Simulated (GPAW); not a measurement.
# O K ELNES/XANES of FeHO2 (P2_1) from DFT, part 2 of 4

Aim: the near-edge shape at the O K edge of FeHO2 (P2_1), and what the core hole does to it.

GPAW 26.7.0; X-ray absorption from dipole matrix elements to empty bands, plane-wave PAW LDA+U.

So far. Step 2 (The field without a hole): The mesh shows a gap of 1.40 eV, so the hole is first treated in a charged cell, without the excited electron. Step 3 (Spectrum without a core hole, O atom 3): Main maxima below 24 eV (height): 1.6 eV (1.08), 7.0 eV (1.12), 11.2 eV (2.58) and 23.7 eV (0.55). A K edge sees empty p states; the first features are O p mixed into the empty d states of the Fe neighbours, and the broad ones above probably into the cations' higher empty bands.

**4. Spectrum without a core hole, O atom 5**

Without a hole the spectrum is the empty density of states of the right symmetry on the absorber, weighted by matrix elements. It needs only the small cell and serves as the baseline. The data set with a hole of occupation 0 only carries the core orbital.

The absorber has 1 Fe at 1.99 Å, 1 Fe at 2.01 Å and 2 Fe at 2.08 Å (4-fold, site symmetry 1).

Contents of xas.py:

```python
import numpy as np
from ase import Atoms
from ase.parallel import parprint, paropen
from gpaw import GPAW, PW, FermiDirac, Mixer, MixerDif, setup_paths
from gpaw.test import gen
setup_paths.insert(0, '.')
gen('O', name='nch1s', xcname='LDA', corehole=(1, 0, 0), write_xml=True)
from gpaw.mpi import world
world.barrier()

atoms = Atoms('Fe2O4H2',
    cell=[[3.05396815, 0, 0],
     [0, 3.93189052, 0],
     [-1.52634632, 0, 6.15132029]],
    scaled_positions=[[0.82305606, 0.25250515, 0.14513776],
     [0.17694394, 0.75250515, 0.85486224],
     [0.42932454, 0.2520876, 0.35895852],
     [0.57067546, 0.7520876, 0.64104148],
     [0.2082264, 0.25041639, 0.91600252],
     [0.7917736, 0.75041639, 0.08399748],
     [0.48230278, 0.05935386, 0.46552157],
     [0.51769722, 0.55935386, 0.53447843]],
    magmoms=[4.0, -4.0, 0.0, 0.0, 0.0, 0.0, 0.0, 0.0],
    pbc=True)
atoms.calc = calc = GPAW(legacy_gpaw=True, mode=PW(500, force_complex_dtype=True), xc='LDA', setups={'Fe': ':d,4', 4: 'nch1s'},
    kpts={'size': (6, 4, 3), 'gamma': True}, occupations=FermiDirac(0.02),
    charge=0, mixer=MixerDif(0.05, 8, 50), maxiter=150,
    convergence={'density': 0.0001, 'eigenstates': 1e-6}, txt='scf.txt')
energy = atoms.get_potential_energy() + calc.get_reference_energy()
ef = calc.get_fermi_level()
out = dict(energy=energy, fermi=ef, forces=atoms.get_forces().tolist(), magmoms=atoms.get_magnetic_moments().tolist())
parprint(f'all-electron energy {energy:.4f} eV, Fermi level {ef:.4f} eV')
ev = np.array([[calc.get_eigenvalues(k, s) for k in range(len(calc.get_ibz_k_points()))] for s in range(calc.get_number_of_spins())])
out['homo'], out['lumo'], out['counts'] = ev[ev < ef].max(), ev[ev > ef].min(), sorted(set((ev < ef).sum((0, 2)).tolist()))
out['filled'] = (ev[:, 0] < ef).sum(1).tolist()

from ase.units import Ha
from gpaw.xas import dipole_matrix_elements
nb = int(calc.get_number_of_electrons() / 2) + 57
top, nb = nb, nb + 8 + nb // 12
nscf = calc.fixed_density(kpts={'size': (5, 4, 3), 'gamma': True}, nbands=nb,
    convergence={'bands': top, 'eigenstates': 5e-3}, maxiter=60, txt='nscf.txt')
cell = atoms.cell.array
ops = [cell.T @ U.T @ np.linalg.inv(cell.T) for U in nscf.wfs.kd.symmetry.op_scc]
filled = [21, 21]  # bands filled in the ground state, by spin
E = np.arange(-25, 34, 0.1)
fwhm = np.interp(E, [4, 25], [0.9, 3.5])
Y, X, zero, highest = 0, 0, 1e9, 1e9
for spin in range(nscf.get_number_of_spins()):
    wfs = nscf.wfs
    mine = wfs.bd.get_slice()  # this rank's bands
    A = dipole_matrix_elements(wfs.setups[4])
    eps = np.zeros((wfs.kd.nibzkpts, nb))
    d = np.zeros((3, A.shape[1], wfs.kd.nibzkpts, nb), complex)
    for kpt in wfs.kpt_u:
        if kpt.s == spin and 4 in kpt.P_ani:
            eps[kpt.k, mine] = kpt.eps_n * Ha
            d[:, :, kpt.k, mine] = (kpt.weight * wfs.nspins / 2) ** 0.5 * np.inner(A, kpt.P_ani[4])
    world.sum(eps)
    world.sum(d)
    T = np.einsum('amkn,bmkn->abkn', d, d.conj()).real
    T = sum(np.einsum('ai,ijkn,bj->abkn', R, T, R) for R in ops) / len(ops)
    empty = np.ones_like(eps, bool) & (np.arange(nb) >= filled[spin])
    zero, highest = min(zero, eps[empty].min()), min(highest, eps[:, top - 1].min())
    lines = [(eps, T, empty)] if spin == 0 else lines + [(eps, T, empty)]
for eps, T, empty in lines:
    f = np.einsum('aakn->akn', T).reshape(3, -1)
    x = eps.ravel() - zero
    w = np.interp(x, E, fwhm) / 2.35482
    g = np.exp(-0.5 * ((E[:, None] - x) / w) ** 2) / (w * (2 * np.pi) ** 0.5)
    Y = Y + (f * empty.ravel()) @ g.T
    X = X + (f * ~empty.ravel()) @ g.T
out.update(E=E.round(2).tolist(), xas=Y.tolist(), xes=X.tolist(), zero=zero, valid=highest - zero, nk=len(eps), nb=nb)
for i in range(0, len(E), 10):
    parprint(f'{E[i]:7.2f}', *(f'{v:10.3e}' for v in Y[:, i]))
import json
with paropen('out.json', 'w') as f:
    json.dump(out, f)
```

On the command line:

```
$ OMP_NUM_THREADS=1 mpirun -n 4 gpaw python xas.py
```

Numbers of over 12 decimals in the logs are rounded to 6 here.

What it wrote:

```text
Input parameters:
  convergence: {density: 0.0001,
                eigenstates: 1e-06}
  kpts: {gamma: True,
         size: (6, 4, 3)}
  maxiter: 150
  mixer: {backend: pulay,
          beta: 0.05,
          method: difference,
          nmaxold: 8,
          weight: 50}
  mode: {ecut: 500.0,
         force_complex_dtype: True,
         name: pw}
  occupations: {fixmagmom: False,
                name: fermi-dirac,
[...]
2s:      -0.872866    -0.873954
2p:      -0.337925    -0.341740
*d:                    0.050276
*f:                    0.077289
-------------------------------
all-electron energy -77307.7676 eV, Fermi level 4.4665 eV
 -25.00 1.725e-252 1.333e-252 1.959e-252
 -24.00 1.023e-242 7.908e-243 1.137e-242
 -23.00 3.870e-233 2.986e-233 4.203e-233
 -22.00 9.333e-224 7.176e-224 9.889e-224
[...]
32.00  1.977e-04  1.718e-04  1.258e-04
  33.00  1.886e-04  1.755e-04  1.391e-04
[key lines of the parts left out:]
Converged after 27 iterations.
Dipole moment: (-0.000004, -1.005272, 0.000009) |e|*Ang
Free energy:    -55.998628
Fermi level: 4.46649
```

The job ended after 60 s (4 MPI ranks of Intel Xeon Platinum 8375C at 2.90GHz (Ice Lake), shared host; peak memory 0.37 GiB).

The O K spectrum, O atom 5, no core hole (energy from the lowest empty level; intensity scaled to a mean of 1 over the first 20 eV; polarised curves are means over the symmetry-equivalent atoms):

| E (eV) | isotropic | ε ∥ x | ε ∥ y | ε ∥ z |
| --- | --- | --- | --- | --- |
| -2.0 | 0.00 | 0.00 | 0.00 | 0.00 |
| -1.4 | 0.00 | 0.00 | 0.00 | 0.00 |
| -0.8 | 0.01 | 0.00 | 0.01 | 0.02 |
| -0.2 | 0.28 | 0.22 | 0.28 | 0.34 |
| 0.4 | 1.19 | 1.46 | 0.83 | 1.30 |
| 1.0 | 1.32 | 1.84 | 0.43 | 1.70 |
| 1.6 | 1.74 | 1.85 | 1.16 | 2.21 |
| 2.2 | 1.62 | 1.41 | 2.29 | 1.18 |
| 2.8 | 0.41 | 0.35 | 0.71 | 0.16 |
| 3.4 | 0.07 | 0.04 | 0.08 | 0.09 |
| 4.0 | 0.16 | 0.13 | 0.18 | 0.19 |
| 4.6 | 0.22 | 0.16 | 0.21 | 0.28 |
| 5.2 | 0.25 | 0.18 | 0.19 | 0.39 |
| 5.8 | 0.39 | 0.34 | 0.30 | 0.51 |
| 6.4 | 0.59 | 0.59 | 0.51 | 0.66 |
| 7.0 | 0.82 | 0.71 | 0.73 | 1.02 |
| 7.6 | 0.99 | 0.86 | 0.92 | 1.18 |
| 8.2 | 1.13 | 0.99 | 1.06 | 1.33 |
| 8.8 | 1.35 | 1.30 | 1.26 | 1.50 |
| 9.4 | 1.67 | 1.80 | 1.71 | 1.49 |
| 10.0 | 1.90 | 2.08 | 2.21 | 1.42 |
| 10.6 | 1.97 | 2.08 | 2.39 | 1.45 |
| 11.2 | 2.00 | 2.08 | 2.31 | 1.61 |
| 11.8 | 2.01 | 2.08 | 2.18 | 1.76 |
| 12.4 | 1.86 | 1.89 | 1.99 | 1.69 |
| 13.0 | 1.52 | 1.50 | 1.69 | 1.38 |
| 13.6 | 1.15 | 1.07 | 1.34 | 1.04 |
| 14.2 | 0.90 | 0.79 | 1.08 | 0.84 |
| 14.8 | 0.80 | 0.69 | 0.93 | 0.77 |
| 15.4 | 0.79 | 0.70 | 0.89 | 0.76 |
| 16.0 | 0.79 | 0.75 | 0.88 | 0.74 |
| 16.6 | 0.75 | 0.75 | 0.82 | 0.68 |
| 17.2 | 0.66 | 0.68 | 0.72 | 0.59 |
| 17.8 | 0.58 | 0.56 | 0.66 | 0.53 |
| 18.4 | 0.53 | 0.42 | 0.64 | 0.51 |
| 19.0 | 0.50 | 0.32 | 0.64 | 0.55 |
| 19.6 | 0.49 | 0.28 | 0.60 | 0.60 |
| 20.2 | 0.48 | 0.28 | 0.53 | 0.62 |
| 20.8 | 0.46 | 0.30 | 0.45 | 0.62 |
| 21.4 | 0.44 | 0.34 | 0.39 | 0.59 |
| 22.0 | 0.43 | 0.38 | 0.34 | 0.56 |
| 22.6 | 0.41 | 0.40 | 0.31 | 0.53 |
| 23.2 | 0.41 | 0.41 | 0.30 | 0.51 |
| 23.8 | 0.41 | 0.42 | 0.30 | 0.50 |
| 24.4 | 0.41 | 0.43 | 0.31 | 0.50 |
| 25.0 | 0.43 | 0.46 | 0.33 | 0.51 |
| 25.6 | 0.46 | 0.49 | 0.35 | 0.53 |
| 26.2 | 0.49 | 0.52 | 0.38 | 0.56 |
| 26.8 | 0.52 | 0.56 | 0.40 | 0.59 |
| 27.4 | 0.55 | 0.59 | 0.44 | 0.61 |
| 28.0 | 0.58 | 0.64 | 0.48 | 0.62 |
| 28.6 | 0.63 | 0.72 | 0.54 | 0.62 |
| 29.2 | 0.68 | 0.82 | 0.60 | 0.62 |
| 29.8 | 0.74 | 0.93 | 0.68 | 0.61 |
| 30.4 | 0.80 | 1.03 | 0.77 | 0.62 |
| 31.0 | 0.85 | 1.08 | 0.84 | 0.63 |
| 31.6 | 0.88 | 1.09 | 0.91 | 0.66 |

Main maxima below 24 eV (height): 0.7 eV (1.39), 1.9 eV (1.93) and 11.6 eV (2.01). 

The same matrix elements for filled bands give the O K emission of O atom 5 (ground-state approximation; energy from the lowest empty level, largest value 1):

| E (eV) | emission |
| --- | --- |
| -24.00 | 0.00 |
| -23.25 | 0.00 |
| -22.50 | 0.00 |
| -21.75 | 0.00 |
| -21.00 | 0.00 |
| -20.25 | 0.00 |
| -19.50 | 0.00 |
| -18.75 | 0.00 |
| -18.00 | 0.00 |
| -17.25 | 0.00 |
| -16.50 | 0.00 |
| -15.75 | 0.00 |
| -15.00 | 0.00 |
| -14.25 | 0.00 |
| -13.50 | 0.00 |
| -12.75 | 0.00 |
| -12.00 | 0.00 |
| -11.25 | 0.00 |
| -10.50 | 0.00 |
| -9.75 | 0.07 |
| -9.00 | 0.25 |
| -8.25 | 0.16 |
| -7.50 | 0.10 |
| -6.75 | 0.21 |
| -6.00 | 0.53 |
| -5.25 | 0.77 |
| -4.50 | 0.89 |
| -3.75 | 0.99 |
| -3.00 | 0.87 |
| -2.25 | 0.78 |
| -1.50 | 0.28 |
| -0.75 | 0.03 |
| 0.00 | 0.00 |
| 0.75 | 0.00 |
| 1.50 | 0.00 |
| 2.25 | 0.00 |
| 3.00 | 0.00 |

Emission maxima: -8.8 eV (0.25) and -3.8 eV (1.00).

**5. Supercell without a hole, the energy reference**

The photon energy needs a difference of total energies, so the cell and mesh of the coming hole run are first run without a hole.

Contents of scf.py:

```python
import numpy as np
from ase import Atoms
from ase.parallel import parprint, paropen
from gpaw import GPAW, PW, FermiDirac, Mixer, MixerDif, setup_paths
from gpaw.test import gen
setup_paths.insert(0, '.')
gen('O', name='nch1s', xcname='LDA', corehole=(1, 0, 0), write_xml=True)
from gpaw.mpi import world
world.barrier()

atoms = Atoms('Fe4O8H4',
    cell=[[-3.05396815, 3.93189052, 0],
     [-3.05396815, -3.93189052, 0],
     [1.52762183, 0, 6.15132029]],
    scaled_positions=[[0.78729342, 0.53478827, 0.14513776],
     [0.28729342, 0.03478828, 0.14513776],
     [0.71521172, 0.96270658, 0.85486224],
     [0.21521173, 0.46270658, 0.85486224],
     [0.09086079, 0.83877319, 0.35895852],
     [0.59086079, 0.33877319, 0.35895852],
     [0.41122681, 0.65913921, 0.64104148],
     [0.91122681, 0.15913921, 0.64104148],
     [0.47909626, 0.22867987, 0.91600252],
     [0.97909625, 0.72867987, 0.91600252],
     [0.02132014, 0.27090375, 0.08399748],
     [0.52132013, 0.77090375, 0.08399748],
     [0.02128632, 0.96193246, 0.46552157],
     [0.52128633, 0.46193247, 0.46552157],
     [0.28806753, 0.72871368, 0.53447843],
     [0.78806754, 0.22871368, 0.53447843]],
    magmoms=[4.0, 4.0, -4.0, -4.0, 0.0, 0.0, 0.0, 0.0, 0.0, 0.0, 0.0, 0.0, 0.0, 0.0, 0.0, 0.0],
    pbc=True)
atoms.calc = calc = GPAW(legacy_gpaw=True, mode=PW(500, force_complex_dtype=True), xc='LDA', setups={'Fe': ':d,4', 4: 'nch1s'},
    kpts={'size': (3, 3, 2), 'gamma': True}, occupations=FermiDirac(0.02),
    charge=0, mixer=MixerDif(0.05, 8, 50), maxiter=150,
    convergence={'density': 0.0001, 'eigenstates': 1e-6}, txt='scf.txt')
energy = atoms.get_potential_energy() + calc.get_reference_energy()
ef = calc.get_fermi_level()
out = dict(energy=energy, fermi=ef, forces=atoms.get_forces().tolist(), magmoms=atoms.get_magnetic_moments().tolist())
parprint(f'all-electron energy {energy:.4f} eV, Fermi level {ef:.4f} eV')
ev = np.array([[calc.get_eigenvalues(k, s) for k in range(len(calc.get_ibz_k_points()))] for s in range(calc.get_number_of_spins())])
out['homo'], out['lumo'], out['counts'] = ev[ev < ef].max(), ev[ev > ef].min(), sorted(set((ev < ef).sum((0, 2)).tolist()))
out['filled'] = (ev[:, 0] < ef).sum(1).tolist()
import json
with paropen('out.json', 'w') as f:
    json.dump(out, f)
```

On the command line:

```
$ OMP_NUM_THREADS=1 mpirun -n 4 gpaw python scf.py
```

What it wrote:

```text
Input parameters:
  convergence: {density: 0.0001,
                eigenstates: 1e-06}
  kpts: {gamma: True,
         size: (3, 3, 2)}
  maxiter: 150
  mixer: {backend: pulay,
          beta: 0.05,
          method: difference,
          nmaxold: 8,
          weight: 50}
  mode: {ecut: 500.0,
         force_complex_dtype: True,
         name: pw}
  occupations: {fixmagmom: False,
                name: fermi-dirac,
[...]
2s(2) :    -0.872866     1.079797
*s    :     0.127134
2p(4) :    -0.337925     0.876472
*p    :     0.662075
*d    :     0.000000
--------------------------------

Diagonalizing with gridspacing h=0.050

state   all-electron     PAW
-------------------------------
2s:      -0.872866    -0.873954
2p:      -0.337925    -0.341740
*d:                    0.050276
*f:                    0.077289
-------------------------------
all-electron energy -154615.5121 eV, Fermi level 4.5123 eV
[key lines of the parts left out:]
Converged after 19 iterations.
Dipole moment: (-0.392262, -1.877537, 0.000004) |e|*Ang
Free energy:   -111.974234
Fermi level: 4.51232
```

Run time: 51 s. Hardware: 4 MPI ranks; peak memory 0.29 GiB.

Reference energy: -154615.512 eV with the cores included.

(Continued in part 3 of 4.)

[Banner, clock and machine lines of the logs are left out without a mark of their own.]

[Logs are printed without paths, hosts, clocks, repeated set-up lines and the standing remarks that a program may print on its own settings, such as how far it seeks lower states.]

[Hosts, paths, dates, database ids (printed as entryN), source tags and the programs' standing remarks are cut or masked in the printed files.]

[Lists of maxima count a maximum above −3 eV only where it reaches 4 % of the highest in the window and stands out from its surroundings by 2 % of it (1.5 % where it reaches 55 %); shoulders and weaker maxima are passed over, and of the rest the first, up to two pre-edge ones and the few strongest are named.]
